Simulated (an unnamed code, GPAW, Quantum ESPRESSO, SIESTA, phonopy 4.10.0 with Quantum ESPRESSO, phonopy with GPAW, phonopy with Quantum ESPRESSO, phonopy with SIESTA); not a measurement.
# KI (Fm-3m): frozen phonons in the unit cell

Aim: the zone-centre modes of KI (Fm-3m) from the forces on displaced atoms, in more than one program.

Method: DFT LDA, plane waves, GBRV ultrasoft pseudopotentials (first level), in Quantum ESPRESSO 7.5.

### Step 1. Set-up

Symmetry: Fm-3m, No. 225, cubic system. Conventional cell: a = 7.066 Å, b = 7.066 Å, c = 7.066 Å, α = 90.00°, β = 90.00°, γ = 90.00°. Nearest to K lie 6 I at 3.53 Å. Nearest to I lie 6 K at 3.53 Å. Farther neighbours and most contacts between anions are not listed.

Coordinates:

```cif
data_structure
_symmetry_space_group_name_H-M 'P 1'
_symmetry_Int_Tables_number 1
_cell_length_a 4.9961
_cell_length_b 4.9961
_cell_length_c 4.9961
_cell_angle_alpha 60.000
_cell_angle_beta 60.000
_cell_angle_gamma 60.000
_cell_volume 88.18
loop_
_atom_site_label
_atom_site_type_symbol
_atom_site_fract_x
_atom_site_fract_y
_atom_site_fract_z
_atom_site_occupancy
K1 K 0.00000 0.00000 0.00000 1
I2 I 0.50000 0.50000 0.50000 1
```

### Step 2. A probe with smearing

A cheap run with smearing and empty bands tells whether the crystal has a gap, which sets the smearing width and the k meshes later on.

This step: DFT LDA, scalar-relativistic, plane waves, PAW; PAW set soft_1 (unnamed code).

The input, input.yaml:

```yaml
crystal:
  lattice:
    - [0.0, 3.532775, 3.532775]
    - [3.532775, 0.0, 3.532775]
    - [3.532775, 3.532775, 0.0]
  atoms:
    - { symbol: K, position: [0.0, 0.0, 0.0] }
    - { symbol: I, position: [0.5, 0.5, 0.5] }
kpoints:
  mp_grid: { grid: [4, 4, 4] }
hamiltonian:
  xc: lda
  pseudopotentials: { kind: paw, paw: { folder: soft_1 }, xc_functional: pbe }
scf:
  occupations: { method: gaussian, width: 0.1 }
output:
  forces: true
  stress: true
  eigenvalues: true
```

On the command line:

```
dft run input.yaml --threads 4 --pin off --max-ram 9216MiB --backend cpu --events-out ev --progress --plain --runs-dir out
```

Numbers of over 12 decimals in the logs are rounded to 6 here.

The program printed:

```text
Engine: dft, aarch64-unknown-linux-gnu
Pseudopotentials: kind: paw
Pseudopotential: K, paw, valence charge 9, recommended cutoff 420 eV (normal), soft_1/K.paw
Pseudopotential: I, paw, valence charge 17, recommended cutoff 420 eV (normal), soft_1/I.paw
Functional definition: SPW92
  exchange = slater_x
  correlation = pw_c
Crystal: 2 atoms, lattice volume = 88.182 Å³
Basis set: ecut = 420 eV, 1759 PW (Γ)
Bands: 17, of which v1, the nominal top of the filled ones, is band 13 counted from 1 (12 counted from 0)
Symmetry: 48 space group operations
Space group: Fm-3m (ITA 225), of the structure as read, at distance tolerance 4.5e-5 Å
k-points: 8 of 64
Non-local potential: K, projectors of the file, l = 0: 3, l = 1: 2, l = 2: 2
Non-local potential: I, projectors of the file, l = 0: 2, l = 1: 2, l = 2: 2, l = 3: 1
PAW form: soft (Blöchl's): semilocal exchange-correlation on the pseudo side does not see the compensation charge
[...]
E_ewald      = -2068.432357
  E_core_change = 1.038691  (= ΣΔE_core)
  E_smearing   = -0.000000  (= −TS)
  E_closure    = 0.000000  (closes the sum)
  Σ components = -8855.136521   (vs F -8855.136521, Δ=0.00e0)
--- Forces (eV/Å), atoms counted from 1 ---
  atom   1  K     -0.00000000     0.00000000    -0.00000000
  atom   2  I      0.00000000    -0.00000000     0.00000000
  max |Σ_I F_I| component: 3.75e-29 eV/Å
--- Stress (GPa, compression-positive) ---
       -1.304147      -0.000000      -0.000000
       -0.000000      -1.304147      -0.000000
       -0.000000      -0.000000      -1.304147
  P = ⅓ Tr σ = -1.3041 GPa (-13.041 kbar)
--- Band table (eV; the first three rows and the last of 8) ---
  k-point 0: bands = [... 9 lower, -8.5772, 2.0375, 2.0375, 2.0375, 5.6429, 8.3404, 8.3404, 8.3404]
  k-point 1: bands = [... 9 lower, -8.4200, 1.2314, 1.8529, 1.8529, 6.7833, 8.3815, 8.9540, 8.9540]
  k-point 2: bands = [... 9 lower, -8.2755, 0.6542, 1.6862, 1.6862, 7.2880, 9.4807, 10.0202, 10.0202]
  k-point 7: bands = [... 9 lower, -8.3664, 1.2800, 1.2800, 1.4090, 8.2795, 8.2795, 8.4349, 9.9500]
[key lines of the parts left out:]
SCF converged after 7 iterations
Free energy (F): -8855.136521 eV
Fermi energy:    3.841739 eV
```

Elapsed: 0.35 s, on 4 threads of Arm Neoverse V2, shared host; peak memory 0.3 GiB; 0.95 s of CPU time.

Numbers from this step:

| Item | Value |
| --- | --- |
| pressure | -1.304 GPa |
| gap on the k-mesh | 3.605 eV |
| volume per atom | 44.09 Å³ |

A gap of 3.6 eV opens on this mesh, so the crystal is taken as an insulator; the start stands at -1.3 GPa.

### Step 3. The level's own cell, Quantum ESPRESSO LDA

A level has its own equilibrium cell, which is sought here; levels that aren't relaxed below take the first one's cell. Plane waves with GBRV ultrasoft potentials: the basis doesn't move with the atoms and converges with the cutoff.

This step: DFT LDA, plane waves, GBRV ultrasoft pseudopotentials (Quantum ESPRESSO 7.5).

The input, relax.py:

```python
import os
import numpy as np
from ase.io import read, write
from ase.calculators.espresso import Espresso, EspressoProfile
from ase.constraints import FixSymmetry
from ase.optimize import BFGS
from ase.filters import FrechetCellFilter

def calculator(label):
    return Espresso(profile=EspressoProfile(command='mpirun -n 4 pw.x -nk 4', pseudo_dir=os.path.abspath('pseudo')), directory=label,
                    pseudopotentials={'K': 'K.upf', 'I': 'I.upf'}, kpts=(6, 6, 6),
                    input_data=dict(ecutwfc=54.0, ecutrho=324.0, occupations='smearing', smearing='gaussian', degauss=0.002, conv_thr=1e-10,
                                    mixing_beta=0.7, electron_maxstep=200, tprnfor=True, tstress=True))

atoms = read('POSCAR')
atoms.set_constraint(FixSymmetry(atoms, symprec=1e-3))
atoms.calc = calculator('relax')
opt = BFGS(FrechetCellFilter(atoms), trajectory='relax.traj')
if not opt.run(fmax=0.002, steps=80):
    raise RuntimeError('relaxation not converged')
print('cell', atoms.cell.cellpar().round(4), 'volume per atom', round(atoms.get_volume() / len(atoms), 4))
```

The input, POSCAR:

```
K  I 
 1.0000000000000000
     0.0000000000000000    3.5327750000000000    3.5327750000000000
     3.5327750000000000    0.0000000000000000    3.5327750000000000
     3.5327750000000000    3.5327750000000000    0.0000000000000000
 K   I  
   1   1
Direct
  0.0000000000000000  0.0000000000000000 -0.0000000000000000
  0.5000000000000000  0.5000000000000000  0.5000000000000000
```

On the command line:

```
python relax.py
```

The program printed:

```text
[clock times left out]
Step          Energy          fmax
BFGS:    0    -1658.176964        0.368996
BFGS:    1    -1658.182496        0.346450
BFGS:    2    -1658.216371        0.084190
BFGS:    3    -1658.218245        0.012894
BFGS:    4    -1658.218269        0.000508
cell [ 4.8181  4.8181  4.8181 60.     60.     60.    ] volume per atom 39.5451
```

The steps of the relaxation:

```tsv
step	energy less that of the first step (eV)	volume (Å³)
1	0.0000	88.18
2	-0.0055	87.49
3	-0.0394	77.48
4	-0.0413	79.34
5	-0.0413	79.09
```

```tsv
conventional cell, symmetrised	before	after	change
a (Å)	7.066	6.814	-3.6 %
b (Å)	7.066	6.814	-3.6 %
c (Å)	7.066	6.814	-3.6 %
volume (Å³/atom)	44.09	39.55	-10.3 %
```

Final coordinates:

```xyz
2
Lattice="0.0000 3.4069 3.4069 3.4069 0.0000 3.4069 3.4069 3.4069 0.0000" Properties=species:S:1:pos:R:3 pbc="T T T"
K     0.0000    0.0000    0.0000
I     3.4069    3.4069    3.4069
```

Worked out from the results:

- volume per atom: 39.55 Å³

The cutoff is raised for this step, since the stress converges more slowly than the forces and a low one would shrink the cell.

### Step 4. Forces on displaced atoms, Quantum ESPRESSO LDA (own cell)

At the zone centre all cells move alike, so single atoms of the unit cell are moved, by 0.02 Å along the few directions that symmetry leaves unlike.

The input, forces.py:

```python
import os
import numpy as np
from ase.io import read, write
from ase.calculators.espresso import Espresso, EspressoProfile
from glob import glob

def calculator(label):
    return Espresso(profile=EspressoProfile(command='mpirun -n 4 pw.x -nk 4', pseudo_dir=os.path.abspath('pseudo')), directory=label,
                    pseudopotentials={'K': 'K.upf', 'I': 'I.upf'}, kpts=(6, 6, 6),
                    input_data=dict(ecutwfc=40.0, ecutrho=240.0, occupations='smearing', smearing='gaussian', degauss=0.002, conv_thr=1e-10,
                                    mixing_beta=0.7, electron_maxstep=200, tprnfor=True, tstress=False))

forces = []
for name in sorted(glob('POSCAR-*')):
    atoms = read(name, format='vasp')
    atoms.calc = calculator(name.replace('POSCAR', 'disp'))
    forces.append(atoms.get_forces())
    print(name, 'energy', round(atoms.get_potential_energy(), 6), 'eV  largest force', round(float(abs(forces[-1]).max()), 5), 'eV/A', flush=True)
np.save('forces.npy', np.array(forces))
```

The input, POSCAR:

```
K  I 
 1.0000000000000000
     0.0000000000000000    3.4069367000000002    3.4069367000000002
     3.4069367000000002    0.0000000000000000    3.4069367000000002
     3.4069367000000002    3.4069367000000002    0.0000000000000000
 K   I  
   1   1
Direct
  0.0000000000000000  0.0000000000000000 -0.0000000000000000
  0.5000000000000000  0.5000000000000000  0.5000000000000000
```

The input, displace.py:

```python
import phonopy
from phonopy.interface.calculator import read_crystal_structure, write_supercells_with_displacements

cell, info = read_crystal_structure('POSCAR', interface_mode='vasp')
ph = phonopy.Phonopy(cell, supercell_matrix=[1, 1, 1], primitive_matrix='P')
ph.generate_displacements(distance=0.02)
write_supercells_with_displacements('vasp', ph.supercell, ph.supercells_with_displacements)
ph.save('phonopy_disp.yaml')
print(len(ph.supercells_with_displacements), 'displaced supercells of', len(ph.supercell), 'atoms')
```

On the command line:

```
python displace.py
python forces.py
```

The program printed:

```text
POSCAR-001 energy -1658.186206 eV  largest force 0.02071 eV/A
POSCAR-002 energy -1658.186108 eV  largest force 0.02095 eV/A
```

The largest force component is 0.021 eV/Å. The forces are taken at 40 Ry, well under the cutoff of the relaxation, so they carry a larger basis error.

### Step 5. Force constants by phonopy, Quantum ESPRESSO LDA (own cell)

Forces over shifts give the constants, symmetry fills in the rest, and the drift of the forces is removed so that the acoustic modes vanish at Γ.

The input, phonons.py:

```python
import numpy as np
import phonopy

ph = phonopy.load('phonopy_disp.yaml', produce_fc=False, is_nac=False)
f = np.load('forces.npy')
ph.forces = f - f.mean(axis=1, keepdims=True)
ph.produce_force_constants()
ph.symmetrize_force_constants()
ph.run_qpoints([[0, 0, 0]])
print('THz', np.round(ph.qpoints.frequencies[0], 3))
ph.set_irreps([0, 0, 0], degeneracy_tolerance=0.05)
ph.show_irreps()
```

On the command line:

```
python phonons.py
```

The program printed:

```text
THz [-0.     0.     0.     3.471  3.471  3.471]

-------------------------------
  Irreducible representations
-------------------------------
q-point: [0. 0. 0.]
Point group: m-3m
Point group at q-point: m-3m

Original rotation matrices:

     1         2         3         4         5         6
 --------  --------  --------  --------  --------  --------
  1  0  0  -1  0  0   1  1  1  -1 -1 -1   0  1  0   0 -1  0
  0  1  0   0 -1  0   0  0 -1   0  0  1   1  0  0  -1  0  0
  0  0  1   0  0 -1  -1  0  0   1  0  0  -1 -1 -1   1  1  1

     7         8         9        10        11        12
 --------  --------  --------  --------  --------  --------
  0  0 -1   0  0  1  -1 -1 -1   1  1  1   0 -1  0   0  1  0
  1  1  1  -1 -1 -1   0  0  1   0  0 -1  -1  0  0   1  0  0
  0 -1  0   0  1  0   0  1  0   0 -1  0   0  0 -1   0  0  1

    13        14        15        16        17        18
 --------  --------  --------  --------  --------  --------
  0  0  1   0  0 -1  -1  0  0   1  0  0   0  0  1   0  0 -1
 -1 -1 -1   1  1  1   0 -1  0   0  1  0   1  0  0  -1  0  0
  1  0  0  -1  0  0   1  1  1  -1 -1 -1   0  1  0   0 -1  0

    19        20        21        22        23        24
 --------  --------  --------  --------  --------  --------
 -1  0  0   1  0  0  -1 -1 -1   1  1  1   0 -1  0   0  1  0
  1  1  1  -1 -1 -1   0  1  0   0 -1  0   0  0 -1   0  0  1
  0  0 -1   0  0  1   1  0  0  -1  0  0   1  1  1  -1 -1 -1

    25        26        27        28        29        30
 --------  --------  --------  --------  --------  --------
  0  1  0   0 -1  0   0  0 -1   0  0  1   1  0  0  -1  0  0
 -1 -1 -1   1  1  1   0 -1  0   0  1  0   0  0  1   0  0 -1
  0  0  1   0  0 -1  -1  0  0   1  0  0  -1 -1 -1   1  1  1

    31        32        33        34        35        36
 --------  --------  --------  --------  --------  --------
  1  1  1  -1 -1 -1   0  1  0   0 -1  0   0  0 -1   0  0  1
[...]
37        38        39        40        41        42
 --------  --------  --------  --------  --------  --------
[...]
43        44        45        46        47        48
 --------  --------  --------  --------  --------  --------
[...]
Transformation matrix:

 0.000  0.500  0.500
 0.500  0.000  0.500
 0.500  0.500  0.000

Rotation matrices after transformation matrix:

     E         i        C4        S4       C4^2       sgh
 --------  --------  --------  --------  --------  --------
[...]
C4        S4       C4^2       sgh       C2        sgd
 --------  --------  --------  --------  --------  --------
[...]
C4^2       sgh       C2        sgd       C3        S6
 --------  --------  --------  --------  --------  --------
[...]
C2        sgd       C3        S6        C4        S4
 --------  --------  --------  --------  --------  --------
[...]
C3        S6        C2        sgd       C3        S6
 --------  --------  --------  --------  --------  --------
[...]
C4        S4        C3        S6        C4        S4
 --------  --------  --------  --------  --------  --------
[...]
0  1  0   0 -1  0   0  0  1   0  0 -1   0  0  1   0  0 -1
  1  0  0  -1  0  0   1  0  0  -1  0  0   0 -1  0   0  1  0

    C3        S6        C2        sgd       C3        S6
 --------  --------  --------  --------  --------  --------
  0 -1  0   0  1  0  -1  0  0   1  0  0   0 -1  0   0  1  0
  0  0  1   0  0 -1   0  0  1   0  0 -1   0  0 -1   0  0  1
 -1  0  0   1  0  0   0  1  0   0 -1  0   1  0  0  -1  0  0

    C2        sgd       C3        S6        C4        S4
 --------  --------  --------  --------  --------  --------
 -1  0  0   1  0  0   0  1  0   0 -1  0   1  0  0  -1  0  0
  0  0 -1   0  0  1   0  0 -1   0  0  1   0  0 -1   0  0  1
  0 -1  0   0  1  0  -1  0  0   1  0  0   0  1  0   0 -1  0

Character table:

  1 (   0.000): T1u
    ( 3,   0.0) ( 3, 180.0) ( 1,   0.0) ( 1, 180.0) ( 1, 180.0) ( 1,   0.0)
    ( 1,   0.0) ( 1, 180.0) ( 1, 180.0) ( 1,   0.0) ( 1, 180.0) ( 1,   0.0)
    ( 1, 180.0) ( 1,   0.0) ( 1, 180.0) ( 1,   0.0) ( 0,   0.0) ( 0,   0.0)
    ( 1, 180.0) ( 1,   0.0) ( 0,   0.0) ( 0,   0.0) ( 1,   0.0) ( 1, 180.0)
    ( 0,   0.0) ( 0,   0.0) ( 1, 180.0) ( 1,   0.0) ( 0,   0.0) ( 0,   0.0)
    ( 1,   0.0) ( 1, 180.0) ( 0,   0.0) ( 0,   0.0) ( 1,   0.0) ( 1, 180.0)
    ( 0,   0.0) ( 0,   0.0) ( 1, 180.0) ( 1,   0.0) ( 0,   0.0) ( 0,   0.0)
    ( 1, 180.0) ( 1,   0.0) ( 0,   0.0) ( 0,   0.0) ( 1,   0.0) ( 1, 180.0)

  4 (   3.471): T1u
    ( 3,   0.0) ( 3, 180.0) ( 1,   0.0) ( 1, 180.0) ( 1, 180.0) ( 1,   0.0)
    ( 1,   0.0) ( 1, 180.0) ( 1, 180.0) ( 1,   0.0) ( 1, 180.0) ( 1,   0.0)
    ( 1, 180.0) ( 1,   0.0) ( 1, 180.0) ( 1,   0.0) ( 0,   0.0) ( 0,   0.0)
    ( 1, 180.0) ( 1,   0.0) ( 0,   0.0) ( 0,   0.0) ( 1,   0.0) ( 1, 180.0)
    ( 0,   0.0) ( 0,   0.0) ( 1, 180.0) ( 1,   0.0) ( 0,   0.0) ( 0,   0.0)
    ( 1,   0.0) ( 1, 180.0) ( 0,   0.0) ( 0,   0.0) ( 1,   0.0) ( 1, 180.0)
    ( 0,   0.0) ( 0,   0.0) ( 1, 180.0) ( 1,   0.0) ( 0,   0.0) ( 0,   0.0)
    ( 1, 180.0) ( 1,   0.0) ( 0,   0.0) ( 0,   0.0) ( 1,   0.0) ( 1, 180.0)
```

Worked out from the results:

```yaml
highest_optical_zone_centre_mode_no_lo_to_term: 115.8 cm⁻¹
lowest_optical_zone_centre_mode: 115.8 cm⁻¹
```

No LO-TO term; unit eigenvectors of the mass-weighted matrix. Modes at Γ, with each element's share of the kinetic energy:

```tsv
mode	frequency (cm⁻¹)	symmetry	K %	I %
1	0.0	T1u	24	76
2	0.0	T1u	24	76
3	0.0	T1u	24	76
4	115.8	T1u	76	24
5	115.8	T1u	76	24
6	115.8	T1u	76	24
```

Displacements in mode 5 (115.8 cm⁻¹), the largest set to 1:
```
K1   0.00  0.00  1.00
I2   0.00  0.00 -0.31
```

The lowest optical mode at Γ lies at 116 cm⁻¹.

### Step 6. The level's own cell, GPAW LDA

A level has its own equilibrium cell, which is sought here; levels that aren't relaxed below take the first one's cell. Plane waves don't move with the atoms and converge with the cutoff; the PAW setups add fixed atomic parts.

This step: DFT LDA, scalar-relativistic, plane waves, GPAW PAW setups (GPAW 26.7.0).

The input, relax.py:

```python
import os
import numpy as np
from ase.io import read, write
from gpaw import GPAW, PW, FermiDirac
from ase.constraints import FixSymmetry
from ase.optimize import BFGS
from ase.filters import FrechetCellFilter

def calculator(label):
    return GPAW(mode=PW(650), xc='LDA', kpts={'size': (6, 6, 6), 'gamma': True}, occupations=FermiDirac(0.01),
                convergence={'forces': 1e-4, 'density': 1e-7}, maxiter=200, txt=label + '.txt')

atoms = read('POSCAR')
atoms.set_constraint(FixSymmetry(atoms, symprec=1e-3))
atoms.calc = calculator('relax')
opt = BFGS(FrechetCellFilter(atoms), trajectory='relax.traj')
if not opt.run(fmax=0.002, steps=80):
    raise RuntimeError('relaxation not converged')
print('cell', atoms.cell.cellpar().round(4), 'volume per atom', round(atoms.get_volume() / len(atoms), 4))
```

POSCAR is that of step 4.

On the command line:

```
mpirun -n 4 gpaw python relax.py
```

The program printed:

```text
[clock times left out]
Step          Energy          fmax
BFGS:    0       -6.374544        0.005142
BFGS:    1       -6.374545        0.004703
BFGS:    2       -6.374555        0.000022
cell [ 4.8202  4.8202  4.8202 60.     60.     60.    ] volume per atom 39.596
cell [ 4.8202  4.8202  4.8202 60.     60.     60.    ] volume per atom 39.596
cell [ 4.8202  4.8202  4.8202 60.     60.     60.    ] volume per atom 39.596
cell [ 4.8202  4.8202  4.8202 60.     60.     60.    ] volume per atom 39.596
```

Little changed from the start: no atom moved by 0.005 Å and no cell edge by 0.1 %.

Worked out from the results:

```yaml
volume_per_atom: 39.60 Å³
```

Its volume is 0.1 % above that of the first level. The cutoff is raised for this step, since the stress converges more slowly than the forces and a low one would shrink the cell.

### Step 7. Displaced cells, GPAW LDA (own cell)

The input, forces.py:

```python
import os
import numpy as np
from ase.io import read, write
from gpaw import GPAW, PW, FermiDirac
from glob import glob
from ase.parallel import parprint, world

def calculator(label):
    return GPAW(mode=PW(600), xc='LDA', kpts={'size': (6, 6, 6), 'gamma': True}, occupations=FermiDirac(0.01),
                convergence={'forces': 1e-4, 'density': 1e-7}, maxiter=200, txt=label + '.txt')

forces = []
for name in sorted(glob('POSCAR-*')):
    atoms = read(name, format='vasp')
    atoms.calc = calculator(name.replace('POSCAR', 'disp'))
    forces.append(atoms.get_forces())
    parprint(name, 'energy', round(atoms.get_potential_energy(), 6), 'eV  largest force', round(float(abs(forces[-1]).max()), 5), 'eV/A', flush=True)
if world.rank == 0:
    np.save('forces.npy', np.array(forces))
```

The input, POSCAR:

```
K  I 
 1.0000000000000000
     0.0000000000000000    3.4084003000000012    3.4084003000000007
     3.4084003000000007    0.0000000000000000    3.4084003000000007
     3.4084003000000007    3.4084003000000012    0.0000000000000000
 K   I  
   1   1
Direct
  0.0000000000000000  0.0000000000000000 -0.0000000000000000
  0.4999999999999999  0.4999999999999998  0.5000000000000001
```

displace.py is that of step 4.

On the command line:

```
python displace.py
mpirun -n 4 gpaw python forces.py
```

The program printed:

```text
POSCAR-001 energy -6.373886 eV  largest force 0.02053 eV/A
POSCAR-002 energy -6.373886 eV  largest force 0.02053 eV/A
```

Numbers from this step:

| Item | Value |
| --- | --- |
| net force left over, by displaced cell | 0, 0 eV/Å |

The largest force component is 0.021 eV/Å.

[end of part 1 of 2]

[Host names and launcher messages were left out of these logs when they were recorded.]

[Logs are printed without paths, hosts, clocks, repeated set-up lines and the standing remarks that a program may print on its own settings, such as how far it seeks lower states.]

[Hosts, paths, dates, database ids (printed as entryN), source tags and the programs' standing remarks are cut or masked in the printed files.]
